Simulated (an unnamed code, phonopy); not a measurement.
## TlCl: pressure against volume, fitted and tested on a withheld row

The database entry behind the starting cell differs from later determinations by our own check (0.1 to 0.3 % short, probably kX units), so it need not match the best structure at ambient conditions.

System: TlCl, 1 Tl and 1 Cl in the cell, space group Pm-3m. From the study “Grüneisen parameters and expansion of TlCl (Pm-3m)”.

Method: DFT PBE, scalar-relativistic, plane waves, PAW (unnamed code). Settings shared by all rows: cutoff 420 eV. Imaginary modes appear at V/V0 = 0.97, 0.985, 1, 1.015, 1.03 and 1.05, so too few stable volumes remain for a free-energy fit.

Results; the value marked ? is withheld:

```tsv
volume (Å³/atom)	pressure (GPa)
28.766	0.728
29.211	0.348
29.656	0.000
30.101	-0.317
30.545	?
31.139	-0.952
```

Q: Fit the rows given and predict the pressure at volume = 30.545 Å³/atom.

**Law.** The bulk modulus is B = −dP/d ln V, and it changes with volume, so the pressure is fitted as a parabola in u = ln(V/30.101). In symbols, P = c0 + c1 u + c2 u², with pressure in GPa.

**Fit.** Least squares on 5 rows gives c0 = -0.31785, c1 = -20.5585 and c2 = 54.8267.

```tsv
volume (Å³/atom)	u	computed	fit	computed − fit
28.766	-0.045364	0.728	0.7276	0.0004
29.211	-0.030013	0.348	0.3486	-0.0006
29.656	-0.014894	0.000	0.0005	-0.0005
30.101	0	-0.317	-0.3179	0.0009
31.139	0.033903	-0.952	-0.9518	-0.0002
```

At V = 30.101, where u = 0, the slope gives B = −dP/d ln V = 20.6 GPa. The fit crosses zero pressure at u = -0.0149, V = 29.66 Å³/atom.

**Prediction.** At volume = 30.545 Å³/atom, u = 0.014643, so the law predicts -0.6071 GPa. The computed value is -0.606 GPa, 0.0011 above the prediction (0.2 % of it). The row lies between fitted rows, so this is an interpolation. The miss is 2.1 times the rms residual of the fit, 0.0005.

Measured cost of this study's runs, whether or not they are used above (unnamed code, PBE, TlCl, 2 atoms, cutoff 420 eV), all on 2 threads of Arm Neoverse V2, shared host:

| run | k-mesh | q-mesh | runs | wall time |
| --- | --- | --- | --- | --- |
| SCF | 6×6×6 | – | 1 | 1.1 s |
| cell relaxation | 8×8×8 | – | 2 | 3.3 to 3.5 s each |
| DFPT phonons | 8×8×8 | 4×4×4 | 6 | 2.8 to 3.3 min each |
| SCF | 8×8×8 | – | 5 | 0.94 to 2.3 s each |

[Logs are printed without paths, hosts, clocks, repeated set-up lines and the standing remarks that a program may print on its own settings, such as how far it seeks lower states.]

[Hosts, paths, dates, database ids (printed as entryN), source tags and the programs' standing remarks are cut or masked in the printed files.]

[A step with changed settings may run another functional than the one named; its input shows which.]
